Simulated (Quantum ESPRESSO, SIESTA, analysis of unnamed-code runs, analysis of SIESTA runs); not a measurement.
# How large a cell does V_Ca in CaO (Fm-3m) need? (SIESTA), part 4 of 4

Question: how do the transition levels of V_Ca in CaO (Fm-3m) move as the supercell grows, and does the point-charge correction take the size dependence out? The smallest model is a cell of 32 host atoms with 1 Ca taken out.

SIESTA 5.4.2; SIESTA numerical-orbital DFT, PBEsol, DZP basis, PseudoDojo 0.4.1 potentials converted to PSML; charged supercells of growing size in a uniform background.

So far. Step 2 (The host's cell): Its volume ends at 29.68 Å³, and the gap on a dense mesh is 3.21 eV.

## Step 7: 216 host atoms, images 14.7 Å apart

Level of this step: SIESTA numerical-orbital DFT, PBEsol, DZP basis, PseudoDojo 0.4.1 potentials converted to PSML; relaxation of all atoms of a defect supercell at fixed charge in a uniform background (SIESTA).

At this size the defect-free reference cell is a single point on the symmetric sites; the defect cells relax as before. The cell grows by a factor of 1.7 in atoms. The interaction of a charge with its images falls as 1/L, the strain field gets room, and the defect's band narrows.

defect.fdf

```
SystemName                      Ca107O108
SystemLabel                     defect
NumberOfSpecies                 2
NumberOfAtoms                   215
%block ChemicalSpeciesLabel
  1   20 Ca
  2    8 O
%endblock ChemicalSpeciesLabel
LatticeConstant                 1.0 Ang
%block LatticeVectors
    14.744004000     0.000528000     0.000528000
     0.000528000    14.744004000     0.000528000
     0.000528000     0.000528000    14.744004000
%endblock LatticeVectors
AtomicCoordinatesFormat         Fractional
%block AtomicCoordinatesAndAtomicSpecies
     0.000000000     0.000000000     0.000000000  1
     0.000000000     0.166666667     0.166666667  1
[... 109 atom lines left out ...]
     0.499899903     0.499942837     0.496610762  2
[... 4 atom lines left out ...]
     0.330803437     0.502217790     0.666239915  2
     0.500853175     0.332309239     0.669784971  2
     0.497459417     0.497797224     0.833772665  2
[... 22 atom lines left out ...]
     0.497891296     0.664206917     0.665665719  2
[... 46 atom lines left out ...]
     0.667569986     0.502484219     0.668790723  2
[... 25 atom lines left out ...]
     0.833333333     0.833333333     0.833333333  2
%endblock AtomicCoordinatesAndAtomicSpecies
%block kgrid.MonkhorstPack
    1   0   0  0.25
    0   1   0  0.25
    0   0   1  0.25
%endblock kgrid.MonkhorstPack
XC.Functional                   GGA
XC.Authors                      PBEsol
PAO.BasisSize                   DZP
PAO.EnergyShift                 0.02 Ry
Mesh.Cutoff                     300 Ry
NetCharge                       -2.0
OccupationFunction              FD
ElectronicTemperature           0.01 eV
MaxSCFIterations                150
SCF.MustConverge                true
SCF.Mixer.Method                Pulay
SCF.Mixer.Weight                0.2
SCF.Mixer.History               10
SCF.DM.Tolerance                3.0e-4
SCF.H.Tolerance                 3.0e-3 eV
WriteForces                     true
Charge.Mulliken                 end
SaveRho                         true
SaveElectrostaticPotential      true
Charge.Hirshfeld                end
Charge.Voronoi                  end
MD.TypeOfRun                    Broyden
MD.Steps                        90
MD.MaxForceTol                  0.04 eV/Ang
MD.MaxDispl                     0.15 Ang
WriteCoorStep                   true
AtomCoorFormatOut               Fractional
```

Command:

```console
$ OMP_NUM_THREADS=1 mpirun -n 6 siesta defect.fdf > defect.out
```

Log:

```text
Version         : 5.4.2

                           ***********************
                           *  WELCOME TO SIESTA  *
                           ***********************

[...]
reinit: Reading from file defect.fdf

reinit: -----------------------------------------------------------------------
reinit: System Name: Ca107O108
reinit: -----------------------------------------------------------------------
reinit: System Label: defect
reinit: -----------------------------------------------------------------------

initatom: Reading input for the pseudopotentials and atomic orbitals ----------
Species number:   1 Atomic number:   20 Label: Ca
Species number:   2 Atomic number:    8 Label: O

[... pseudopotential checks and orbital generation ...]

prinput: Basis input

PAO.BasisType split

%block ChemicalSpeciesLabel
    1   20 Ca                      # Species index, atomic number, species label
    2    8 O                       # Species index, atomic number, species label
%endblock ChemicalSpeciesLabel

%block PAO.Basis                 # Define Basis set
[...]
siesta:         Corr. =   -2448.731058
[...]
siesta:   Exch.-corr. =  -33436.302250
siesta:  Ion-electron = -137397.128820
siesta:       Ion-ion =  -92891.594648
[...]
siesta:         Total = -160989.802720
siesta:         Fermi =      -4.421617

siesta: Stress tensor (static) (eV/Ang**3):
siesta:     0.001085    0.000120    0.000074
siesta:     0.000120    0.001090    0.000126
siesta:     0.000074    0.000126    0.001050

siesta: Cell volume =       3205.134939 Ang**3

siesta: Pressure (static):
siesta:                Solid            Molecule  Units
siesta:          -0.00001171         -0.00001174  Ry/Bohr**3
siesta:          -0.00107509         -0.00107776  eV/Ang**3
siesta:          -1.72248396         -1.72676392  kBar

[...]
mulliken: Qtot =     1720.000

Mulliken Atomic Populations:
Atom #   charge [q] valence [e]  Species
     1     0.525691    9.474309  Ca
     2     0.526156    9.473844  Ca
     3     0.526225    9.473775  Ca
[...]
5    -0.537584    6.537584  O
     6    -0.537442    6.537442  O
     7    -0.537512    6.537512  O
[...]
210     0.534134    9.465866  Ca
   211     0.520944    9.479056  Ca
[...]
214    -0.535705    6.535705  O
   215    -0.536763    6.536763  O
 Total    -2.000000

[...]
Job completed
```

At one point at (¼, ¼, ¼), where the host's energy differs from that of the run that gives the band edges, on a denser mesh, by under 1 meV an atom:

```
charge  moment (μB)    outcome  structures computed  largest displacement of a host atom from its site (Å)  lowest empty less highest filled level (eV)
    −2            0  converged                    7                                                   0.20                                         2.84
    −1            1  converged                    6                                                   0.17                                         0.00
```

At charge −1 filled and empty levels, counted over both spins and all k-points, touch or overlap: the last carrier shares a level or a band, or the held moment keeps an electron of one spin above an empty level of the other.

By state, in eV; the first energy still holds the atoms taken out or put in:

```
charge  moment (μB)  energy over the host, electrons at the valence top  point-charge term  potential shift at far sites  its spread  correction
    −2            0                                             1058.81              0.347                        -0.040       0.029       0.427
    −1            1                                             1058.27              0.087                        -0.015       0.016       0.102
```

The relaxation ends 15 meV an atom lower, with a largest force of 0.035 eV/Å.

## Step 8: 250 host atoms, images 17.4 Å apart

At this size the defect-free reference cell is a single point on the symmetric sites; the defect cells relax as before. The cell grows by a factor of 1.2 in atoms. The interaction of a charge with its images falls as 1/L, the strain field gets room, and the defect's band narrows.

defect.fdf

```
SystemName                      Ca124O125
SystemLabel                     defect
NumberOfSpecies                 2
NumberOfAtoms                   249
%block ChemicalSpeciesLabel
  1   20 Ca
  2    8 O
%endblock ChemicalSpeciesLabel
LatticeConstant                 1.0 Ang
%block LatticeVectors
     0.000880000    12.287110000    12.287110000
    12.287110000     0.000880000    12.287110000
    12.287110000    12.287110000     0.000880000
%endblock LatticeVectors
AtomicCoordinatesFormat         Fractional
%block AtomicCoordinatesAndAtomicSpecies
     0.000000000     0.000000000     0.000000000  1
     0.100000000     0.100000000     0.100000000  2
[... 65 atom lines left out ...]
     0.296963517     0.300012223     0.702688594  2
[... 7 atom lines left out ...]
     0.301113148     0.496628736     0.501967965  2
[... 1 atom line left out ...]
     0.302890616     0.498503744     0.697722498  2
[... 37 atom lines left out ...]
     0.496751912     0.299975080     0.502208478  2
[... 1 atom line left out ...]
     0.500744622     0.302997344     0.698026465  2
[... 7 atom lines left out ...]
     0.499663257     0.497425806     0.503126539  2
[... 122 atom lines left out ...]
     0.900000000     0.900000000     0.900000000  2
%endblock AtomicCoordinatesAndAtomicSpecies
%block kgrid.MonkhorstPack
    1   0   0  0.25
    0   1   0  0.25
    0   0   1  0.25
%endblock kgrid.MonkhorstPack
XC.Functional                   GGA
XC.Authors                      PBEsol
PAO.BasisSize                   DZP
PAO.EnergyShift                 0.02 Ry
Mesh.Cutoff                     300 Ry
NetCharge                       -2.0
OccupationFunction              FD
ElectronicTemperature           0.01 eV
MaxSCFIterations                150
SCF.MustConverge                true
SCF.Mixer.Method                Pulay
SCF.Mixer.Weight                0.2
SCF.Mixer.History               10
SCF.DM.Tolerance                3.0e-4
SCF.H.Tolerance                 3.0e-3 eV
WriteForces                     true
Charge.Mulliken                 end
SaveRho                         true
SaveElectrostaticPotential      true
Charge.Hirshfeld                end
Charge.Voronoi                  end
MD.TypeOfRun                    Broyden
MD.Steps                        90
MD.MaxForceTol                  0.04 eV/Ang
MD.MaxDispl                     0.15 Ang
WriteCoorStep                   true
AtomCoorFormatOut               Fractional
```

Log:

```text
Version         : 5.4.2

                           ***********************
                           *  WELCOME TO SIESTA  *
                           ***********************

[...]
reinit: Reading from file defect.fdf

reinit: -----------------------------------------------------------------------
reinit: System Name: Ca124O125
reinit: -----------------------------------------------------------------------
reinit: System Label: defect
reinit: -----------------------------------------------------------------------

initatom: Reading input for the pseudopotentials and atomic orbitals ----------
Species number:   1 Atomic number:   20 Label: Ca
Species number:   2 Atomic number:    8 Label: O

[... pseudopotential checks and orbital generation ...]

prinput: Basis input

PAO.BasisType split

%block ChemicalSpeciesLabel
    1   20 Ca                      # Species index, atomic number, species label
    2    8 O                       # Species index, atomic number, species label
%endblock ChemicalSpeciesLabel

%block PAO.Basis                 # Define Basis set
[...]
siesta:         Exch. =  -35890.714215
siesta:         Corr. =   -2836.834932
[...]
siesta:   Exch.-corr. =  -38727.549147
siesta:  Ion-electron = -158988.451782
siesta:       Ion-ion = -107684.063618
[...]
siesta:         Total = -186495.127761
siesta:         Fermi =      -4.541959

siesta: Stress tensor (static) (eV/Ang**3):
siesta:     0.001128    0.000248    0.000226
siesta:     0.000248    0.001126    0.000240
siesta:     0.000226    0.000240    0.001126

siesta: Cell volume =       3709.646920 Ang**3

siesta: Pressure (static):
siesta:                Solid            Molecule  Units
siesta:          -0.00001227         -0.00001765  Ry/Bohr**3
siesta:          -0.00112681         -0.00162092  eV/Ang**3
siesta:          -1.80534391         -2.59699324  kBar

[...]
mulliken: Qtot =     1992.000

Mulliken Atomic Populations:
Atom #   charge [q] valence [e]  Species
     1     0.528525    9.471475  Ca
     2    -0.534304    6.534304  O
     3     0.527282    9.472718  Ca
     4    -0.536992    6.536992  O
     5     0.529766    9.470234  Ca
     6    -0.537098    6.537098  O
[...]
246     0.530017    9.469983  Ca
   247    -0.536406    6.536406  O
   248     0.529839    9.470161  Ca
   249    -0.536997    6.536997  O
 Total    -2.000000

[...]
Job completed
```

Neighbours of the ideal centre at the end:

```
 atom  distance (Å)
  O76         2.647
  O78         2.648
 O116         2.648
 O126         2.649
 O118         2.649
  O68         2.653
Ca174         3.361
Ca134         3.367
 Ca79         3.367
Ca166         3.367
 Ca77         3.368
Ca125         3.368
Ca119         3.369
 Ca87         3.369
Ca128         3.370
Ca176         3.373
```

At one point at (¼, ¼, ¼), where the host's energy differs from that of the run that gives the band edges, on a denser mesh, by under 1 meV an atom:

```
charge  moment (μB)    outcome  structures computed  largest displacement of a host atom from its site (Å)  lowest empty less highest filled level (eV)
    −2            0  converged                    7                                                   0.20                                         2.56
    −1            1  converged                    7                                                   0.18                                         0.00
```

At charge −1 filled and empty levels, counted over both spins and all k-points, touch or overlap: the last carrier shares a level or a band, or the held moment keeps an electron of one spin above an empty level of the other.

By state, in eV; the first energy still holds the atoms taken out or put in:

```
charge  moment (μB)  energy over the host, electrons at the valence top  point-charge term  potential shift at far sites  its spread  correction
    −2            0                                             1058.85              0.337                        -0.054       0.028       0.445
    −1            1                                             1058.28              0.084                        -0.025       0.018       0.109
```

The relaxation ends 15 meV an atom lower, with a largest force of 0.037 eV/Å.

## Step 9: The series

Levels in eV above the valence top, corrected and (uncorrected); L is the cube root of the volume:

```
host atoms  L (Å)      (−1/−2)
        32    7.8  0.39 (0.39)
        54    9.3  0.81 (0.43)
        64    9.8  0.77 (0.40)
       128   12.4  0.88 (0.48)
       216   14.7  0.86 (0.54)
       250   15.5  0.91 (0.57)
```

## Step 10: Outcome

| Quantity | Value |
| --- | --- |
| level (minus 1/minus 2) in the largest cell, corrected | 0.91 eV |
| spread of (minus 1/minus 2) over the sizes, uncorrected and corrected | 0.18 and 0.51 eV |
| smallest cell from which on all lie within 0.1 eV of the largest | 128 atoms |

**Reading.** (−1/−2) stands at 0.91 eV in the largest cell; over the sizes it spreads by 0.18 eV uncorrected and 0.51 eV corrected, so the correction doesn't narrow the spread; over the three largest cells the spreads are 0.09 and 0.04 eV. A straight line through the uncorrected values reaches 0.73 eV at 1/L = 0, 0.18 eV away; without the smallest cell it reaches 0.78 eV. 128 atoms and all larger cells give every corrected level within 0.1 eV of the largest cell. Limits: one k-point off the zone centre stands for the whole zone; PBEsol makes the gap too small and tends to spread out bound carriers.

[Logs are printed without paths, hosts, clocks, repeated set-up lines and the standing remarks that a program may print on its own settings, such as how far it seeks lower states.]

[Hosts, paths, dates, database ids (printed as entryN), source tags and the programs' standing remarks are cut or masked in the printed files.]

[Charge tables in the logs are Mulliken or Hirshfeld populations, whose sizes and signs can differ; where basis functions stand at a vacancy, SIESTA counts their charge against the missing atom's valence.]

[This study's Quantum ESPRESSO runs used version 7.5.]
